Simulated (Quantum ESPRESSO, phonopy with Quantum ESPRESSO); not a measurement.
# Grüneisen parameters and expansion of Be2C (Fm-3m), part 6 of 9

Aim: how the vibrations of Be2C shift with volume, and the expansion that follows.

Measurements to reproduce:
- heat capacity C_P per formula unit 43.3 J/mol/K near room temperature (given in “High-Throughput Prediction of Finite-Temperature Properties using the Quasi-Harmonic Approximation”, 2016, arXiv:1603.06924)

Quantum ESPRESSO 7.5; DFT LDA, scalar-relativistic, plane waves, GBRV ultrasoft pseudopotentials.

So far. Step 5 (Zone-centre response): The Born charges sum to zero within 0.030 e; the rest is removed before use. Acoustic frequencies in this log differ from zero by the error of the sum rule, which ph.x does not impose. Step 6 (A displaced supercell): At this level the gap is 1.20 eV on the k-mesh of the self-consistent run, which can miss the band edges.

The database entry behind the starting cell differs from later determinations by our own check (0.1 to 0.3 % short, probably kX units), so it need not match the best structure at ambient conditions.

**8. Phonons, V/V0 1**

This step: DFT LDA, scalar-relativistic, plane waves, GBRV ultrasoft pseudopotentials (phonopy with Quantum ESPRESSO 4.10.0 / 7.5).

It took 4.5 min on 4 threads of Arm Neoverse N1, shared host.

Numbers from this step:

```
point group                              : m-3m
highest frequency                        : 977.1 cm⁻¹
Debye temperature from the second moment : 1226 K
lowest frequency on the path             : 0.1 cm⁻¹
zero-point energy                        : 0.3566 eV/cell
```

Phonopy, LO-TO term from ph.x's tensors. The phonon branches at the labelled points (cm⁻¹):

```
    point  branch 1  branch 2  branch 3  branch 4  branch 5  branch 6  branch 7  branch 8  branch 9
        Γ         0         0         0       675       675       723       723       723       966
  halfway       313       313       566       604       628       628       755       755       971
        X       428       428       447       627       627       758       758       803       977
  halfway       433       438       466       618       649       757       760       790       961
        U       433       466       521       590       700       752       758       763       920
jump to K       433       466       521       590       700       752       758       763       920
  halfway       332       381       551       614       626       711       730       746       920
        Γ         0         0         0       675       675       723       723       723       966
  halfway       302       302       471       658       658       710       710       721       933
        L       432       432       628       628       654       703       703       817       821
  halfway       456       482       527       604       680       703       769       807       852
        W       407       471       599       599       647       730       730       856       880
  halfway       415       462       488       638       638       733       779       789       946
        X       428       428       447       627       627       758       758       803       977
```

The phonon branches as a text plot (rows in cm⁻¹):

```
    957 |****************        ***********                 ****
    916 |                **     *           ***             *
    875 |                  *****               **      *****
    835 |                                        ********* **
    794 |          ******  ***                  *   ***      ****
    753 |  **************************          *    ****** ******
    712 |**               ***********************************
    672 |*****  **      **       ************    *********
    631 |    ************     *******        *******      *******
    590 |     **         ** ****                  **********
    550 |     ****         ***  *            **     ** **   *
    509 |         *      *****                        *
    468 |          ** *****   **            *       *************
    428 |    *     ***********   **             *****  **********
    387 |         *           ***          *   *
    346 |       **              *            **
    305 |  ** **                 ****       *
    265 |    *                   **      **
    224 |                          **      *
    183 |  **                      **
    143 | *                          *  ***
    102 | *                          *  *
     61 |
     20 |*                            **
         Γ           X  U|K            Γ         L        W     X
```

Harmonic. Thermo, by row:

```
T (K)  F_vib (meV/atom)  S (J/mol-atom/K)  C_V (J/mol-atom/K)
    0             118.9                 0                   0
   50             118.9             0.018               0.062
  100             118.8             0.228                0.86
  150             118.5             0.967               3.173
  200             117.7             2.308               6.358
  250             116.1             4.073               9.535
  300             113.5             6.062               12.28
  350             109.8              8.13               14.52
  400               105             10.19                16.3
  450             99.23             12.19                17.7
  500             92.41             14.12               18.82
  550             84.61             15.96               19.71
  600             75.89              17.7               20.43
  650             66.28             19.36               21.02
  700             55.83             20.94               21.51
  750             44.59             22.44               21.91
  800             32.59             23.86               22.25
  850             19.87             25.22               22.53
  900              6.47             26.51               22.77
  950              -7.6             27.75               22.98
 1000            -22.29             28.93               23.16
```

The modes has structure finer than the step of the table below, so its rows give means over 25 cm⁻¹, whole bins alone (the curve runs from -10 to 1016 cm⁻¹). Peaks (cm⁻¹: height): Be 422.5: 0.0184, 474.1: 0.0139, 616.2: 0.0150, 732.3: 0.0226, 874.4: 0.00703; C 454.8: 0.00324, 622.6: 0.0138, 719.4: 0.0148, 951.8: 0.00294.

Phonopy on the run's constants, 21x21x21 mesh, Gaussian sigma 7.3 cm⁻¹. Table of modes by wavenumber; means over each step; values in 1/cm⁻¹/cell:

```
wavenumber (cm⁻¹)       Be        C
               25        0        0
               50   3.0e-5   2.2e-5
               75   5.2e-5   3.5e-5
              100   1.3e-4   8.1e-5
              125   1.7e-4   1.1e-4
              150   2.5e-4   1.6e-4
              175   3.8e-4   2.5e-4
              200   5.0e-4   3.1e-4
              225   6.8e-4   4.2e-4
              250   8.7e-4   5.4e-4
              275  0.00120   6.9e-4
              300  0.00152   8.6e-4
              325  0.00198  0.00102
              350  0.00291  0.00142
              375  0.00390  0.00158
              400  0.00819  0.00215
              425   0.0162  0.00290
              450   0.0117  0.00298
              475   0.0129  0.00233
              500  0.00840  0.00159
              525  0.00752  0.00178
              550  0.00827  0.00232
              575  0.00761  0.00266
              600   0.0110  0.00627
              625   0.0136   0.0122
              650  0.00942  0.00919
              675  0.00860  0.00836
              700   0.0106   0.0103
              725   0.0200   0.0142
              750   0.0196   0.0128
              775   0.0119  0.00610
              800  0.00708  0.00271
              825  0.00376   5.9e-4
              850  0.00366   8.9e-4
              875  0.00653  0.00185
              900  0.00591  0.00218
              925  0.00542  0.00254
              950  0.00516  0.00278
              975  0.00221   9.4e-4
             1000   4.6e-5   8.1e-6
```

No LO-TO term. The modes at Γ (shares of kinetic energy by element, %):

```
mode  frequency (cm⁻¹)  symmetry  Be %  C %
   1               0.0       T1u    60   40
   2               0.0       T1u    60   40
   3               0.0       T1u    60   40
   4             675.4       T1u    40   60
   5             675.4       T1u    40   60
   6             675.4       T1u    40   60
   7             723.2       T2g   100    0
   8             723.2       T2g   100    0
   9             723.2       T2g   100    0
```

Displacements in mode 6 (675.4 cm⁻¹), the largest set to 1:
```
Be1  0.05 -0.67 -0.26
Be2  0.05 -0.67 -0.26
C3  -0.07  1.00  0.39
```

Displacements in mode 8 (723.2 cm⁻¹), the largest set to 1:
```
Be1  0.00  1.00 -0.07
Be2  0.00 -1.00  0.07
C3   0.00  0.00  0.00
```

No mode is imaginary beyond numerical noise along the path.

The time given is that of the 2 pw.x runs on displaced cells behind this step.

**9. Ground state at this cell, V/V0 1.015**

A tight ground state at this cell gives the energy of this member; its pressure is the stress at this cutoff, which can carry an offset from the finite basis.

This step: DFT LDA, scalar-relativistic, plane waves, GBRV ultrasoft pseudopotentials (Quantum ESPRESSO 7.5).

System of this step: Be2C. The structure is cubic, space group Fm-3m (No. 225). The conventional cell has a = 4.291 Å, b = 4.291 Å, c = 4.291 Å, α = 90.00°, β = 90.00°, γ = 90.00°. Nearest to Be lie 4 C at 1.86 Å. Nearest to C lie 8 Be at 1.86 Å. Farther neighbours are not listed.

The input, scf.in:

```
&CONTROL
  calculation = 'scf'
  prefix      = 'x'
  outdir      = './tmp'
  pseudo_dir  = './pseudo'
  tprnfor     = .true.
  tstress     = .true.
/
&SYSTEM
  ibrav       = 0
  nat         = 3
  ntyp        = 2
  ecutwfc     = 45.0
  ecutrho     = 270.0
  occupations = 'fixed'
  nbnd        = 8
/
&ELECTRONS
  conv_thr         = 1.0d-12
  mixing_beta      = 0.7
  electron_maxstep = 100
/
ATOMIC_SPECIES
 Be      9.0122  Be.upf
 C      12.0110  C.upf
CELL_PARAMETERS angstrom
     0.000000000    2.145361741    2.145361741
     2.145361741    0.000000000    2.145361741
     2.145361741    2.145361741    0.000000000
ATOMIC_POSITIONS crystal
 Be     0.250000000   0.250000000   0.250000000
 Be     0.750000000   0.750000000   0.750000000
 C      0.000000000   0.000000000   0.000000000
K_POINTS automatic
 12 12 12 0 0 0
```

Run with:

```bash
$ OMP_NUM_THREADS=1 mpirun -n 4 pw.x -nk 4 -in scf.in > scf.out
```

The program printed:

```text
[banner, memory and clock lines left out]
Program PWSCF v.7.5

     Message from routine setup:
     using ibrav=0 with symmetry is DISCOURAGED, use correct ibrav instead

     G-vector sticks info

     bravais-lattice index     =            0
     lattice parameter (alat)  =       5.7334  a.u.
     unit-cell volume          =     133.2687 (a.u.)^3
     number of atoms/cell      =            3
     number of atomic types    =            2
     number of electrons       =        12.00
[...]
atom    3 type  2   force =     0.00000000    0.00000000   -0.00000000

     Total force =     0.000000     Total SCF correction =     0.000000

     Computing stress (Cartesian axis) and pressure

          total   stress  (Ry/bohr**3)                   (kbar)     P=      -31.94
  -0.00021713   0.00000000  -0.00000000          -31.94        0.00       -0.00
   0.00000000  -0.00021713  -0.00000000            0.00      -31.94       -0.00
  -0.00000000  -0.00000000  -0.00021713           -0.00       -0.00      -31.94

     XML data file, charge density, pseudopotentials, collected wavefunctions
[key lines of the parts left out:]
!    total energy              =     -67.58295705 Ry
convergence has been achieved in  15 iterations
```

Run time: 8 s. Hardware: 4 MPI ranks.

At this level the gap is 1.20 eV on the k-mesh of the self-consistent run, which can miss the band edges.

**10. Born charges and dielectric tensor**

In a polar crystal the Born charges and ε∞ give the long-range dipole term that a finite supercell misses. They are those of this k-mesh and were not tested on a denser one; where the gap is small they converge slowly, and the LO modes with them.

The input, ph.in:

```
phonons
&INPUTPH
  prefix = 'x'
  outdir = './tmp'
  fildyn = 'x.dyn'
  tr2_ph = 1.0d-18
  epsil  = .true.
/
0.000000000 0.000000000 0.000000000
```

scf.in is that of step 9.

Run with:

```bash
$ OMP_NUM_THREADS=1 mpirun -n 4 ph.x -nk 4 -in ph.in > ph.out
```

The program printed:

```text
[banner, memory and clock lines left out]
Program PHONON v.7.5

     ./tmp/x.save/

     IMPORTANT: XC functional enforced from input :
     Exchange-correlation= PZ
                           (   1   1   0   0   0   0   0)
     Any further DFT definition will be discarded
     Please, verify this is what you really want

     G-vector sticks info

     Reading collected, re-writing distributed wavefunctions in ./tmp/

     Number and degeneracy of irreps per q-point
       N         xq(1)         xq(2)         xq(3)   N irreps
[...]
freq (    1) =       0.753163 [THz] =      25.122828 [cm-1]
     freq (    2) =       0.753163 [THz] =      25.122828 [cm-1]
     freq (    3) =       0.753163 [THz] =      25.122828 [cm-1]
[...]
freq (    8) =      21.313060 [THz] =     710.927173 [cm-1]
     freq (    9) =      21.313060 [THz] =     710.927173 [cm-1]
 **************************************************************************

     Mode symmetry, O_h (m-3m)  point group:

     freq (   1-   3) =         25.1  [cm-1]   --> T_1u G_15  G_4- I
     freq (   4-   6) =        658.2  [cm-1]   --> T_1u G_15  G_4- I
     freq (   7-   9) =        710.9  [cm-1]   --> T_2g G_25' G_5+ R
```

Run time: 89 s. Hardware: 4 MPI ranks; 5.9 min of CPU time.

ε∞:

```
6.89 0.00 0.00
0.00 6.89 0.00
0.00 0.00 6.89
```

The Born charges sum to zero within 0.030 e; the rest is removed before use. Acoustic frequencies in this log differ from zero by the error of the sum rule, which ph.x does not impose.

**11. Forces on a displaced cell**

One atom (for the harmonic constants) or a pair of atoms (for the cubic ones) is moved by a few hundredths of an ångström; the forces on all atoms give a column of force constants. The threshold is tight because the forces are small.

System of this step: Be2C. The structure is monoclinic, space group Cm (No. 8). The conventional cell has a = 10.510 Å, b = 6.068 Å, c = 6.068 Å, α = 90.00°, β = 125.26°, γ = 90.00°. Nearest to Be lie 4 C at 1.84 to 1.87 Å. Nearest to Be lie 4 C at 1.86 Å. Be has 4 C at 1.86 Å nearest. Be has 4 C at 1.86 Å nearest. Farther neighbours are not listed.

The input, disp-00001.in:

```
&CONTROL
  calculation = 'scf'
  prefix      = 'x'
  outdir      = './tmp'
  pseudo_dir  = './pseudo'
  tprnfor     = .true.
  disk_io     = 'none'
/
&SYSTEM
  ibrav       = 0
  nat         = 24
  ntyp        = 2
  ecutwfc     = 45.0
  ecutrho     = 270.0
  occupations = 'fixed'
  nbnd        = 50
/
&ELECTRONS
  conv_thr         = 1.0d-11
  mixing_beta      = 0.7
  electron_maxstep = 100
/
ATOMIC_SPECIES
 Be      9.0122  Be.upf
 C      12.0110  C.upf
CELL_PARAMETERS angstrom
     0.000000000    4.290723481    4.290723481
     4.290723481    0.000000000    4.290723481
     4.290723481    4.290723481    0.000000000
ATOMIC_POSITIONS crystal
 Be     0.128295979   0.125000000   0.125000000
 Be     0.625000000   0.125000000   0.125000000
 Be     0.125000000   0.625000000   0.125000000
 Be     0.625000000   0.625000000   0.125000000
 Be     0.125000000   0.125000000   0.625000000
 Be     0.625000000   0.125000000   0.625000000
 Be     0.125000000   0.625000000   0.625000000
 Be     0.625000000   0.625000000   0.625000000
 Be     0.375000000   0.375000000   0.375000000
 Be     0.875000000   0.375000000   0.375000000
 Be     0.375000000   0.875000000   0.375000000
 Be     0.875000000   0.875000000   0.375000000
 Be     0.375000000   0.375000000   0.875000000
 Be     0.875000000   0.375000000   0.875000000
 Be     0.375000000   0.875000000   0.875000000
 Be     0.875000000   0.875000000   0.875000000
 C      0.000000000   0.000000000   0.000000000
 C      0.500000000   0.000000000   0.000000000
 C      0.000000000   0.500000000   0.000000000
 C      0.500000000   0.500000000   0.000000000
 C      0.000000000   0.000000000   0.500000000
 C      0.500000000   0.000000000   0.500000000
 C      0.000000000   0.500000000   0.500000000
 C      0.500000000   0.500000000   0.500000000
K_POINTS automatic
 4 4 4 0 0 0
```

Run with:

```bash
$ OMP_NUM_THREADS=1 mpirun -n 2 pw.x -nk 2 -in disp-00001.in > disp-00001.out
```

The program printed:

```text
[banner, memory and clock lines left out]
Program PWSCF v.7.5

     Message from routine setup:
     using ibrav=0 with symmetry is DISCOURAGED, use correct ibrav instead

     G-vector sticks info

     bravais-lattice index     =            0
     lattice parameter (alat)  =      11.4669  a.u.
     unit-cell volume          =    1066.1497 (a.u.)^3
     number of atoms/cell      =           24
     number of atomic types    =            2
     number of electrons       =        96.00
[...]
atom    1 type  1   force =     0.00018848   -0.00742217   -0.00742217
     atom    2 type  1   force =    -0.00000085    0.00107363    0.00107363
     atom    3 type  1   force =     0.00056654   -0.00045964    0.00050258
[...]
atom   23 type  2   force =    -0.00002253   -0.00002839   -0.00002839
     atom   24 type  2   force =     0.00002407   -0.00002898   -0.00002898

     Total force =     0.011930     Total SCF correction =     0.000002
     Message from routine punch:
     Nothing written, as per user request (disk_io='none')
[key lines of the parts left out:]
!    total energy              =    -540.66319426 Ry
convergence has been achieved in  16 iterations
```

Run time: 4.9 min. Hardware: 2 MPI ranks.

**12. Phonons, V/V0 1.015**

This step: DFT LDA, scalar-relativistic, plane waves, GBRV ultrasoft pseudopotentials (phonopy with Quantum ESPRESSO 4.10.0 / 7.5).

It took 4.9 min on 4 threads.

Phonopy, LO-TO term from ph.x's tensors. The phonon branches at the labelled points (cm⁻¹):

```
    point  branch 1  branch 2  branch 3  branch 4  branch 5  branch 6  branch 7  branch 8  branch 9
        Γ         0         0         0       658       658       711       711       711       951
  halfway       307       307       559       592       615       615       739       739       957
        X       417       417       436       620       620       741       741       790       966
  halfway       421       426       456       611       641       739       743       777       950
        U       422       455       512       584       689       734       744       749       908
jump to K       422       455       512       584       689       734       744       749       908
  halfway       326       378       542       603       613       693       713       734       906
        Γ         0         0         0       658       658       711       711       711       951
  halfway       299       299       462       644       644       693       693       710       919
        L       428       428       616       616       639       684       684       806       810
  halfway       446       474       520       596       664       686       753       795       840
        W       395       461       590       590       637       715       715       841       869
  halfway       403       452       477       629       631       715       766       773       934
        X       417       417       436       620       620       741       741       790       966
```

The phonon branches as a text plot (rows in cm⁻¹):

```
    945 |****************        ***********                 ****
    905 |                **     *           ***             *
    865 |                  *****               **      *****
    825 |                                        ************
    784 |          ******   **                  *   ***      ****
    744 |  *****************  ***              *     ****  ** ***
    704 |**               ************************************
    664 |****   **      **  **   ************     *******
    624 |  **************     *******        *******     ********
    583 |     **         ** *****                 *********
    543 |     ****         ***  *            **     ** **  **
    503 |         *      *****                        *
    463 |          **  ****   **            *       ***********
    422 |    *     ***********   **             *****  **    ****
    382 |         *           ***              *         ****
    342 |       **              *          * **
    302 |  ** **                 ****       *
    262 |    *                   **      **
    221 |                          **      *
    181 |  **                      **
    141 | *                          *  ***
    101 | *                          *  *
     60 |
     20 |*                            **
         Γ           X  U|K            Γ         L        W     X
```

No mode is imaginary beyond numerical noise along the path. The highest zone-centre mode (no LO–TO term) moved by -1.7 % for a volume change of +1.5 %.

The time given is that of the 2 pw.x runs on displaced cells behind this step.

(Part 6 of 9 ends here.)

[Logs are printed without paths, hosts, clocks, repeated set-up lines and the standing remarks that a program may print on its own settings, such as how far it seeks lower states.]

[Hosts, paths, dates, database ids (printed as entryN), source tags and the programs' standing remarks are cut or masked in the printed files.]

[A step with changed settings may run another functional than the one named; its input shows which.]

[Of the runs on displaced cells, only some may be shown.]
